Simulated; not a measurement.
The system is GdSbPd, space group P6_3mc.

It takes space group P6_3mc (No. 186, hexagonal). The conventional cell has a = 4.593 Å, b = 4.593 Å, c = 7.525 Å, α = 90.00°, β = 90.00°, γ = 120.00°. Nearest to Gd lie 3 Pd at 2.96 Å and 3 Sb at 3.15 Å. Sb has 4 Pd at 2.75 to 3.02 Å and 3 Gd at 3.15 Å nearest. Nearest to Pd lie 4 Sb at 2.75 to 3.02 Å and 3 Gd at 2.96 Å. Farther neighbours are not listed.

```
Gd Sb Pd
1.0
     4.59258    0.00000    0.00000
    -2.29629    3.97729    0.00000
     0.00000    0.00000    7.52518
Gd Sb Pd
2 2 2
Direct
  0.00000 0.00000 0.49776
  0.00000 0.00000 0.99776
  0.33333 0.66667 0.72429
  0.66667 0.33333 0.22429
  0.66667 0.33333 0.82272
  0.33333 0.66667 0.32272
```

Level of theory: PBEsol with U = 6 eV on Gd f; plane-wave spin-polarised DFT, collinear, default PAW files, self-consistent single point. Run with cutoff 420 eV, 10×10×6 k-mesh, Fermi-Dirac occupations, smearing width 0.05 eV, initial order antiferro +-, supercell matrix ([1, 0, 0], [0, 1, 0], [0, 0, 1]), start orbitals atoms, PAW set soft 2, starting moments 7 -7 0 0 0 0 μB. Functional: PBEsol with U = 6 eV on Gd f. The cell is a computed entry of a database, at its computed volume; whether it is the phase that this substance takes at low temperature was not checked, so the results belong to this structure alone. The 4f shell is half filled, so it carries no orbital moment to first order.

**Question.** Predict the site moment.

By Hund's rule a half-filled 4f shell holds seven parallel spins, so Gd carries about 7 μB. Opposed moments of equal size cancel, so the cell has no net moment. Symmetry leaves 3 kinds of site among the 6 atoms, and equivalent atoms carry values of equal size. Of the site moment by atom, the largest in size is 7.07 μB, on Gd1.

Site moment by atom:

| atom | site moment (μB) |
| --- | --- |
| Gd1 | 7.07 |
| Gd2 | -7.07 |
| Sb3 | 0.00 |
| Sb4 | 0.00 |
| Pd5 | 0.01 |
| Pd6 | -0.01 |

The run (SCF, PBEsol+U, spin-polarised, GdSbPd, 6 atoms, k-mesh 10×10×6, cutoff 420 eV) took 67 s on 4 threads of Arm Neoverse V1, shared host.

[Logs and program files are shortened in this print: banners, set-up blocks, solver, clock and traceback lines can be left out without a mark of their own.]

[Logs are printed without paths, hosts, clocks, repeated set-up lines and the standing remarks that a program may print on its own settings, such as how far it seeks lower states.]

[Hosts, paths, dates, database ids (printed as entryN), source tags and the programs' standing remarks are cut or masked in the printed files.]

[Where a cell is said to come from a database of computed structures, the database is the Materials Project.]
